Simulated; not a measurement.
## Co: parallel and opposed starts

A self-consistent run ends on one state, which hangs on the start. Several orders of Co are therefore started and their energies compared.

Method: LDA; plane-wave spin-polarised DFT, collinear, default PAW files, self-consistent single point.

In doubt: warnings of the run leave room for a lower electronic state (step 4), so energies may not be the lowest and differences between runs may mislead.

### Step 1. Starting point

It takes space group P6_3/mmc (No. 194, hexagonal). The conventional cell has a = 2.471 Å, b = 2.471 Å, c = 8.088 Å, α = 90.00°, β = 90.00°, γ = 120.00°. Nearest to Co lie 12 Co at 2.47 Å. Nearest to Co lie 12 Co at 2.47 Å.

### Step 2. Run 1 (ferro ++++)

The first start has every moment pointing the same way.

File input.yaml:

```yaml
crystal:
  lattice:
    - [2.4705617809, 0.0, 0.0]
    - [-1.2352808905, 2.1395692639, 0.0]
    - [0.0, 0.0, 8.0882338]
  atoms:
    - { symbol: Co, position: [0.0, 0.0, 0.0], spin: 2.0 }
    - { symbol: Co, position: [0.33333333, 0.66666667, 0.25], spin: 2.0 }
    - { symbol: Co, position: [0.0, 0.0, 0.5], spin: 2.0 }
    - { symbol: Co, position: [0.66666667, 0.33333333, 0.75], spin: 2.0 }
magnetization:
  spin_polarized: true
kpoints:
  mp_grid: { grid: [20, 20, 6] }
hamiltonian:
  xc: lda
scf:
  occupations: { method: fermi_dirac, width: 0.05 }
  lower_state_search: "off"
checkpoint:
  write: ground.run
  compress: false
  write_wavefunctions: false
  write_every: 100000
```

Launch:

```sh
$ dft run input.yaml --threads 2 --pin off --max-ram 5120MiB --backend cpu --events-out ev --progress --plain --runs-dir out
```

Numbers of over 12 decimals in the logs are rounded to 6 here.

The log of the run:

```text
Engine: dft, aarch64-unknown-linux-gnu
Pseudopotentials: kind: paw
Pseudopotential: Co, paw, valence charge 17, recommended cutoff 420 eV (normal), Co.paw
Functional definition: SPW92
  exchange = slater_x
  correlation = pw_c
Crystal: 4 atoms, lattice volume = 42.754 Å³
Basis set: ecut = 420 eV, 813 PW (Γ)
Bands: 46, of which v1, the nominal top of the filled ones, is band 34 counted from 1 (33 counted from 0)
Symmetry: 24 space group operations
Space group: P63/mmc (ITA 194), of the structure as read, at distance tolerance 3.5e-5 Å
Magnetic group: BNS 194.263 (UNI 1493), of the structure as read, at distance tolerance 3.5e-5 Å
k-points: 176 of 2400
Non-local potential: Co, projectors of the file, l = 0: 3, l = 1: 2, l = 2: 3, l = 3: 1
PAW form: soft (Blöchl's): semilocal exchange-correlation on the pseudo side does not see the compensation charge
PAW frozen core: Co, regenerated for the run's functional, and the local potential with it (the file was generated under x = pbe(κ = 0.804, μ = 0.219515), c = pbe(β = 0.066725))
PAW one-centre angular grid: Co, 590 points (default); XC on 64 Gauss nodes
Initial density: superposition of atomic densities (chi_scale 0.1, normalization cell)
Starting moments: Σ|m| = 8 μB on 4 of 4 sites
Initial wavefunctions: pseudopotential atomic-orbital guess
Functional: x = slater, c = lda
iter 1 solved again at ethr=1.56e-3 eV; its pass at ethr=3.10e-3 eV (dr2=1.06e0 eV) is discarded
SCF iter   1: F=—  HF=-20250.854015 eV  |F-HF|=—  |Δ(HF+E_count)|=         —  Δρ=4.44e-2 (↑4.08e-2 ↓4.44e-2)  dr2=1.07e0  dr2_m=2.20e-1  M=6.573 μB ∫|m|=6.730 μB  β_m=0.30  ethr=1.56e-3  ⟨swp⟩=1.2  Hψ=73192  notcnv=0
preconditioner: auto → Kerker (q_TF=auto, 2.948 Å⁻¹)  [metal: Δε(μ)=0.003 eV  Ē_g=9.536 eV  σ=0.050 eV  W_gap=0.01  n_scr=12 (ndim 8)  ℏωp=34.1 eV  f_vac=0.000  D(μ)=3.55/eV (n_scr^D=50)]
spin=Collinear: Kerker preconditioning applied to the charge; magnetization (m = ρ↑ − ρ↓) channel mixes plain (no charge-response kernel on spin).
SCF iter   2: F=—  HF=-20250.804113 eV  |F-HF|=—  |Δ(HF+E_count)|=   4.99e-2  Δρ=2.20e-2 (↑1.94e-2 ↓2.20e-2)  dr2=1.38e-1  dr2_m=1.12e-1  M=6.507 μB ∫|m|=6.723 μB  β_m=0.30  ethr=1.56e-3  ⟨swp⟩=2.4  Hψ=23370  notcnv=0
SCF iter   3: F=—  HF=-20250.834112 eV  |F-HF|=—  |Δ(HF+E_count)|=   3.00e-2  Δρ=1.88e-2 (↑1.29e-2 ↓1.88e-2)  dr2=1.20e-1  dr2_m=6.83e-2  M=6.460 μB ∫|m|=6.723 μB  β_m=0.30  ethr=2.03e-4  ⟨swp⟩=2.4  Hψ=26135  notcnv=0  defer=518
SCF iter   4: F=—  HF=-20250.866939 eV  |F-HF|=—  |Δ(HF+E_count)|=   3.28e-2  Δρ=9.42e-3 (↑8.98e-3 ↓9.42e-3)  dr2=8.98e-3  dr2_m=3.01e-2  M=6.433 μB ∫|m|=6.732 μB  β_m=0.30  ethr=1.76e-4  ⟨swp⟩=2.0  Hψ=19105  notcnv=0  defer=684
SCF iter   5: F=—  HF=-20250.902012 eV  |F-HF|=—  |Δ(HF+E_count)|=   3.51e-2  Δρ=7.73e-3 (↑7.73e-3 ↓7.50e-3)  dr2=1.72e-2  dr2_m=1.62e-2  M=6.400 μB ∫|m|=6.725 μB  β_m=0.30  ethr=1.32e-5  ⟨swp⟩=2.1  Hψ=31087  notcnv=0  defer=764
SCF iter   6: F=—  HF=-20250.905126 eV  |F-HF|=—  |Δ(HF+E_count)|=   3.11e-3  Δρ=5.39e-3 (↑5.39e-3 ↓4.80e-3)  dr2=5.59e-3  dr2_m=8.09e-3  M=6.388 μB ∫|m|=6.734 μB  β_m=0.30  ethr=1.32e-5  ⟨swp⟩=2.6  Hψ=24671  notcnv=0  defer=764
SCF iter   7: F=—  HF=-20250.906400 eV  |F-HF|=—  |Δ(HF+E_count)|=   1.27e-3  Δρ=3.64e-3 (↑3.11e-3 ↓3.64e-3)  dr2=3.00e-4  dr2_m=4.20e-3  M=6.382 μB ∫|m|=6.743 μB  β_m=0.30  ethr=8.22e-6  ⟨swp⟩=2.2  Hψ=23751  notcnv=0  defer=764
SCF iter   8: F=—  HF=-20250.910271 eV  |F-HF|=—  |Δ(HF+E_count)|=   3.87e-3  Δρ=3.37e-3 (↑2.38e-3 ↓3.37e-3)  dr2=1.99e-3  dr2_m=2.23e-3  M=6.378 μB ∫|m|=6.751 μB  β_m=0.30  ethr=4.42e-7  ⟨swp⟩=2.3  Hψ=28150  notcnv=0  defer=764
Mixer restart at iter 8: flushing history
spin-set hold released at iteration 8 (site moments contracting): the magnetisation degrees of freedom join the quasi-Newton model from the next iteration; the mixer history was flushed
SCF iter   9: F=—  HF=-20250.912137 eV  |F-HF|=—  |Δ(HF+E_count)|=   1.87e-3  Δρ=2.75e-3 (↑1.72e-3 ↓2.75e-3)  dr2=1.74e-3  dr2_m=1.27e-3  M=6.374 μB ∫|m|=6.756 μB  β_m=0.65  ethr=4.42e-7  ⟨swp⟩=2.2  Hψ=25940  notcnv=0  defer=764
SCF iter  10: F=—  HF=-20250.917227 eV  |F-HF|=—  |Δ(HF+E_count)|=   5.09e-3  Δρ=1.22e-2 (↑3.74e-3 ↓1.22e-2)  dr2=9.38e-2  dr2_m=7.34e-3  M=6.363 μB ∫|m|=6.768 μB  β_m=0.37  ethr=4.42e-7  ⟨swp⟩=2.2  Hψ=31077  notcnv=0  defer=774  recentre
SCF iter  11: F=—  HF=-20250.913884 eV  |F-HF|=—  |Δ(HF+E_count)|=   3.34e-3  Δρ=5.17e-4 (↑4.11e-4 ↓5.17e-4)  dr2=4.96e-5  dr2_m=6.83e-5  M=6.364 μB ∫|m|=6.770 μB  β_m=0.53  ethr=4.42e-7  ⟨swp⟩=2.1  Hψ=30588  notcnv=0  defer=814
SCF iter  12: F=—  HF=-20250.913908 eV  |F-HF|=—  |Δ(HF+E_count)|=   2.37e-5  Δρ=2.86e-4 (↑1.71e-4 ↓2.86e-4)  dr2=7.47e-6  dr2_m=1.95e-5  M=6.363 μB ∫|m|=6.773 μB  β_m=0.63  ethr=7.29e-8  ⟨swp⟩=2.0  Hψ=22182  notcnv=0  defer=812
SCF iter  13: F=—  HF=-20250.913928 eV  |F-HF|=—  |Δ(HF+E_count)|=   1.95e-5  Δρ=1.84e-4 (↑1.84e-4 ↓7.11e-5)  dr2=1.51e-5  dr2_m=1.60e-6  M=6.363 μB ∫|m|=6.775 μB  β_m=0.71  ethr=1.10e-8  ⟨swp⟩=2.1  Hψ=27272  notcnv=0  defer=812
SCF iter  14: F=—  HF=-20250.913925 eV  |F-HF|=—  |Δ(HF+E_count)|=   2.81e-6  Δρ=5.33e-5 (↑1.43e-5 ↓5.33e-5)  dr2=5.30e-7  dr2_m=2.13e-7  M=6.364 μB ∫|m|=6.776 μB  β_m=0.74  ethr=1.10e-8  ⟨swp⟩=2.5  Hψ=26238  notcnv=0  defer=812
SCF iter  15: F=—  HF=-20250.913925 eV  |F-HF|=—  |Δ(HF+E_count)|=   3.74e-7  Δρ=3.14e-5 (↑1.49e-5 ↓3.14e-5)  dr2=3.73e-7  dr2_m=3.03e-8  M=6.364 μB ∫|m|=6.776 μB  β_m=0.87  ethr=7.80e-10  ⟨swp⟩=2.0  Hψ=21174  notcnv=0  defer=812
SCF iter  16: F=-20250.913925 eV  HF=-20250.913925 eV  |F-HF|=3.71e-9  |Δ(HF+E_count)|=   5.06e-8  Δρ=2.84e-6 (↑1.59e-6 ↓2.84e-6)  dr2=5.11e-9  dr2_m=3.47e-10  M=6.364 μB ∫|m|=6.777 μB  ethr=1.47e-10  ⟨swp⟩=1.9  Hψ=42532  notcnv=0
SCF 1 converged in 16 iterations: F = -20250.913925 eV  dr2 = 5.11e-9
  greatest PAW one-centre occupation: 1.002 electrons in one spin orbital (limit 2), on the Co atom at site 0 (counted from 0), in its partial waves of l = 1
SCF converged after 16 iterations
Magnetization: 6.3638 μB (37.1819 up, 30.8181 down)
Absolute magnetization: 6.7779 μB (∫|ρ↑−ρ↓|, with the PAW one-centre terms)
Spin contamination: 0.0726 ħ² per cell (⟨S²⟩ above its minimum at these occupations)
Per-site moments (μB) at R_I (Å): [(1.630037, 1.019107), (1.647572, 1.019107), (1.630037, 1.019107), (1.647572, 1.019107)]
Free energy (F): -20250.913925 eV
Harris-Foulkes:  -20250.913925 eV  (|F-HF|=3.71e-9)
Internal energy: -20250.883570 eV  (E = F + TS)
E sigma→0 (E₀):  -20250.898748 eV
Entropy (-TS):   -0.030355 eV (-7.589 meV/atom)
Fermi energy:    18.623427 eV
--- Per-component energies (eV) ---
  E_band       = -966.674832
  E_kinetic    = 1816.798377
  E_local      = -11260.357878  (includes V_loc(G=0)·N_el)
  E_nonlocal   = 1836.705481
  E_hartree    = 4706.836618
  E_xc         = -630.797371
  E_vxc        = -818.908930  (∫ρ·V_xc dr)
  E_paw        = -5808.880725  (= ΣΔE_a)
  E_vpaw       = -1954.591447  (= ΣTr[D̂ρ^β])
  E_aug_tail   = 0.000127  (compensation charges beyond the density's cutoff)
  E_ewald      = -10912.861201
  E_core_change = 1.673002  (= ΣΔE_core)
  E_smearing   = -0.030355  (= −TS)
  E_closure    = 0.000000  (closes the sum)
  Σ components = -20250.913925   (vs F -20250.913925, Δ=0.00e0)
```

Wall time 24 s (2 threads of Arm Neoverse V2, shared host); peak memory 0.65 GiB.

Site moment by atom:

```csv
atom,site moment (μB)
Co1,1.63
Co2,1.65
Co3,1.63
Co4,1.65
```

The run ends ferromagnetic, with moments up to 1.65 μB.

### Step 3. Run 2 (antiferro ++−−)

Opposed moments come next; the k mesh has the same density, so that energies compare.

input.yaml, the sections that differ from step 2:

```yaml
crystal:
  lattice:
    - [2.4705617809, 0.0, 0.0]
    - [-1.2352808905, 2.1395692639, 0.0]
    - [0.0, 0.0, 8.0882338]
  atoms:
    - { symbol: Co, position: [0.0, 0.0, 0.0], spin: 2.0 }
    - { symbol: Co, position: [0.33333333, 0.66666667, 0.25], spin: 2.0 }
    - { symbol: Co, position: [0.0, 0.0, 0.5], spin: -2.0 }
    - { symbol: Co, position: [0.66666667, 0.33333333, 0.75], spin: -2.0 }
# magnetization, kpoints, hamiltonian, scf, checkpoint: as in step 2
```

The log of the run:

```text
[...]
Crystal: 4 atoms, lattice volume = 42.754 Å³
Basis set: ecut = 420 eV, 813 PW (Γ)
Bands: 46, of which v1, the nominal top of the filled ones, is band 34 counted from 1 (33 counted from 0)
Symmetry: 6 space group operations
[...]
k-points: 242 of 2400 (time reversal used)
[...]
Starting moments: Σ|m| = 8 μB on 4 of 4 sites
Starting magnetic order: altermagnet, g-wave, bulk spin-momentum locking; spin-degenerate planes through Γ normal to [0 0 1], [1 -1 0], [1 2 0], [2 1 0] of the run's lattice
[...]
SCF iter  27: F=-20250.519120 eV  HF=-20250.519120 eV  |F-HF|=9.09e-8  |Δ(HF+E_count)|=   1.98e-7  Δρ=5.69e-6 (↑5.69e-6 ↓5.68e-6)  dr2=9.51e-8  dr2_m=1.44e-9  M=-0.000 μB ∫|m|=5.524 μB  ethr=6.78e-11  ⟨swp⟩=1.0  Hψ=52036  notcnv=0
SCF 1 converged in 27 iterations: F = -20250.519120 eV  dr2 = 9.51e-8
[...]
SCF converged after 27 iterations
an eigenvalue changed by more than its tolerance at an iteration that met the thresholds in force, so the SCF went on 2 times, its first undamped step at iteration 24: the last check found none over its tolerance
Magnetization: -0.0001 μB (34.0000 up, 34.0000 down)
Absolute magnetization: 5.5249 μB (∫|ρ↑−ρ↓|, with the PAW one-centre terms)
[...]
Per-site moments (μB) at R_I (Å): [(1.294138, 1.019107), (1.398721, 1.019107), (-1.294160, 1.019107), (-1.398766, 1.019107)]
Free energy (F): -20250.519120 eV
[...]
Internal energy: -20250.469207 eV  (E = F + TS)
E sigma→0 (E₀):  -20250.494164 eV
Entropy (-TS):   -0.049913 eV (-12.478 meV/atom)
Fermi energy:    18.627049 eV
[...]
```

Run time: 89 s. Hardware: 2 threads; peak memory 0.84 GiB.

Site moment by atom:

```csv
atom,site moment (μB)
Co1,1.29
Co2,1.40
Co3,-1.29
Co4,-1.40
```

The run ends antiferromagnetic, with moments up to 1.40 μB, 98.7 meV an atom above the first run in free energy.

### Step 4. Order 3, typed as antiferro +−+−

A self-consistent run from these starting moments shows which magnetic state they lead to.

input.yaml, the sections that differ from step 3:

```yaml
crystal:
  lattice:
    - [2.4705617809, 0.0, 0.0]
    - [-1.2352808905, 2.1395692639, 0.0]
    - [0.0, 0.0, 8.0882338]
  atoms:
    - { symbol: Co, position: [0.0, 0.0, 0.0], spin: 2.0 }
    - { symbol: Co, position: [0.33333333, 0.66666667, 0.25], spin: -2.0 }
    - { symbol: Co, position: [0.0, 0.0, 0.5], spin: 2.0 }
    - { symbol: Co, position: [0.66666667, 0.33333333, 0.75], spin: -2.0 }
# magnetization, kpoints, hamiltonian, scf, checkpoint: as in step 3
```

The log of the run:

```text
[...]
Crystal: 4 atoms, lattice volume = 42.754 Å³
Basis set: ecut = 420 eV, 813 PW (Γ)
Bands: 46, of which v1, the nominal top of the filled ones, is band 34 counted from 1 (33 counted from 0)
[... 1 set-up line as in the run before ...]
[...]
k-points: 176 of 2400
[...]
Starting moments: Σ|m| = 8 μB on 4 of 4 sites
[...]
Per-site moments (μB) at R_I (Å): [(3.4279249720668133e-6, 1.019107), (4.553583784327042e-6, 1.019107), (3.4279249719715547e-6, 1.019107), (4.553583784155509e-6, 1.019107)]
Free energy (F): -20250.310815 eV
[...]
Internal energy: -20250.227697 eV  (E = F + TS)
E sigma→0 (E₀):  -20250.269256 eV
Entropy (-TS):   -0.083118 eV (-20.780 meV/atom)
Fermi energy:    18.508118 eV
[...]
[key lines of the parts left out:]
SCF converged after 45 iterations
Magnetization: 0.0000 μB (34.0000 up, 34.0000 down)
```

Elapsed: 61 s, on 2 threads; peak memory 0.67 GiB; 2 min of CPU time.

The site moment vanishes on all atoms.

The run ends non-magnetic by the rule used here (no moment over 0.15 μB; the largest is 0.000), 151 meV an atom above the first run in free energy.

### Step 5. Run 4 (antiferro q=(0,1/2,1/2) +−+−−+−+)

Wavevectors q are in fractions of the reciprocal vectors of the first cell as typed.

The cell is doubled to 8 atoms to hold this order.

input.yaml, the sections that differ from step 4:

```yaml
crystal:
  lattice:
    - [2.4705617809, 0.0, 0.0]
    - [-2.470561781, 4.2791385278, 0.0]
    - [-1.2352808905, 2.1395692639, 8.0882338]
  atoms:
    - { symbol: Co, position: [0.0, 0.0, 0.0], spin: 2.0 }
    - { symbol: Co, position: [0.0, 0.5, 0.0], spin: -2.0 }
    - { symbol: Co, position: [0.33333333, 0.208333335, 0.25], spin: 2.0 }
    - { symbol: Co, position: [0.33333333, 0.708333335, 0.25], spin: -2.0 }
    - { symbol: Co, position: [0.0, 0.75, 0.5], spin: -2.0 }
    - { symbol: Co, position: [0.0, 0.25, 0.5], spin: 2.0 }
    - { symbol: Co, position: [0.66666667, 0.791666665, 0.75], spin: -2.0 }
    - { symbol: Co, position: [0.66666667, 0.291666665, 0.75], spin: 2.0 }
kpoints:
  mp_grid: { grid: [20, 20, 20] }
# magnetization, hamiltonian, scf, checkpoint: as in step 4
```

The log of the run:

```text
[... 6 set-up lines as in the run before ...]
name one with --spill-dir DIR, on a local disk that has 7.21 GiB free on top of a fifth of its size, which is kept free (a 1 TiB disk: 212.01 GiB free)
with nothing else changed it takes a maximum of at least 10.23 GiB, with nothing to spare, and 11.26 GiB leaves up to a tenth: --max-ram 11.26GiB where that set the maximum, else more of the term that did, and with no share typed, where 11.26 GiB is over 0.88 of the host's memory or its container's limit, a share of 0.88 or more that holds the maximum too (--max-ram-frac F), where one does; The budget is ten eleventh [...]
```

The job ended after 4.4 s (2 threads; peak memory 0.36 GiB).

The input was rejected at the start.

### Step 6. Start 5: antiferro q=(0,1/2,0) +−+−−++−

The density is converged from the given moments; the state reached depends on that start.

The cell is doubled to 8 atoms to hold this order.

input.yaml, the sections that differ from step 5:

```yaml
crystal:
  lattice:
    - [2.4705617809, 0.0, 0.0]
    - [-2.470561781, 4.2791385278, 0.0]
    - [0.0, 0.0, 8.0882338]
  atoms:
    - { symbol: Co, position: [0.0, 0.0, 0.0], spin: 2.0 }
    - { symbol: Co, position: [0.0, 0.5, 0.0], spin: -2.0 }
    - { symbol: Co, position: [0.33333333, 0.333333335, 0.25], spin: 2.0 }
    - { symbol: Co, position: [0.33333333, 0.833333335, 0.25], spin: -2.0 }
    - { symbol: Co, position: [0.0, 0.0, 0.5], spin: -2.0 }
    - { symbol: Co, position: [0.0, 0.5, 0.5], spin: 2.0 }
    - { symbol: Co, position: [0.66666667, 0.166666665, 0.75], spin: 2.0 }
    - { symbol: Co, position: [0.66666667, 0.666666665, 0.75], spin: -2.0 }
kpoints:
  mp_grid: { grid: [20, 10, 6] }
# magnetization, hamiltonian, scf, checkpoint: as in step 5
```

The log of the run:

```text
[...]
Crystal: 8 atoms, lattice volume = 85.508 Å³
Basis set: ecut = 420 eV, 1661 PW (Γ)
Bands: 92, of which v1, the nominal top of the filled ones, is band 68 counted from 1 (67 counted from 0)
Symmetry: 4 space group operations
[...]
k-points: 244 of 1200 (time reversal used)
[...]
Starting moments: Σ|m| = 16 μB on 8 of 8 sites
[...]
Per-site moments (μB) at R_I (Å): [(-7.015326977499564e-6, 1.019107), (7.015326977497531e-6, 1.019107), (0.924950, 1.019107), (-0.924950, 1.019107), (7.015326977709495e-6, 1.019107), (-7.015326977711535e-6, 1.019107), (0.924950, 1.019107), (-0.924950, 1.019107)]
Free energy (F): -40500.664774 eV
[...]
Internal energy: -40500.520023 eV  (E = F + TS)
E sigma→0 (E₀):  -40500.592398 eV
Entropy (-TS):   -0.144751 eV (-18.094 meV/atom)
Fermi energy:    18.538157 eV
[...]
[key lines of the parts left out:]
SCF converged after 31 iterations
Magnetization: 0.0000 μB (68.0000 up, 68.0000 down)
```

The job ended after 4.2 min (2 threads; peak memory 2 GiB).

The run ends antiferromagnetic, with moments up to 0.925 μB; some typed moments fell under 0.15 μB, 145 meV an atom above the first run in free energy.

### Step 7. Ranking

Lowest of the starts tried; no proof of the ground state; «order kept» is no where a typed moment turned over or fell under 0.15 μB. Ranking, by row:

```csv
typed order,final state,order kept,energy over the lowest (meV an atom),energy (meV a magnetic atom),largest moment (μB),net moment (μB a cell),atoms
ferro ++++,ferromagnetic,yes,0,0,1.648,6.364,4
antiferro ++--,antiferromagnetic,yes,98.7,98.7,1.399,0,4
"antiferro q=(0,1/2,0) +-+--++-",antiferromagnetic,no,145.4,145.4,0.925,0,8
antiferro +-+-,non-magnetic,no,150.8,150.8,0,0,4
```

### Step 8. Summary of results

```
lowest state found                : ferromagnetic (typed ferro ++++)
largest site moment in that state : 1.65 μB
net moment a cell in that state   : 6.36 μB
next state                        : antiferromagnetic, 98.7 meV a magnetic atom higher
```

Of the runs that finished, the ferromagnetic state from the start «ferro ++++» lies lowest, with moments up to 1.65 μB, 99 meV a magnetic atom below the next, an antiferromagnetic state. 2 of 4 starts lost or turned typed moments, so their energies belong to the state reached, not the one typed. Not in the ranking, since the run did not finish: «antiferro q=(0,1/2,1/2) +−+−−+−+».

Caveats: Only free energies at a smearing of 0.05 eV are compared; with states at the Fermi level the differences shift at zero width. Only 4 distinct collinear end states were compared; further patterns, canted and longer-period orders are not in the ranking. The cell is a computed entry of a database, at its computed volume; whether it is the phase that this substance takes at low temperature was not checked, so the results belong to this structure alone. The program's own search for lower states was off in the run that this rests on.

[Logs and program files are shortened in this print: banners, set-up blocks, solver, clock and traceback lines can be left out without a mark of their own.]

[Logs are printed without paths, hosts, clocks, repeated set-up lines and the standing remarks that a program may print on its own settings, such as how far it seeks lower states.]

[Hosts, paths, dates, database ids (printed as entryN), source tags and the programs' standing remarks are cut or masked in the printed files.]

[Where a cell is said to come from a database of computed structures, the database is the Materials Project.]
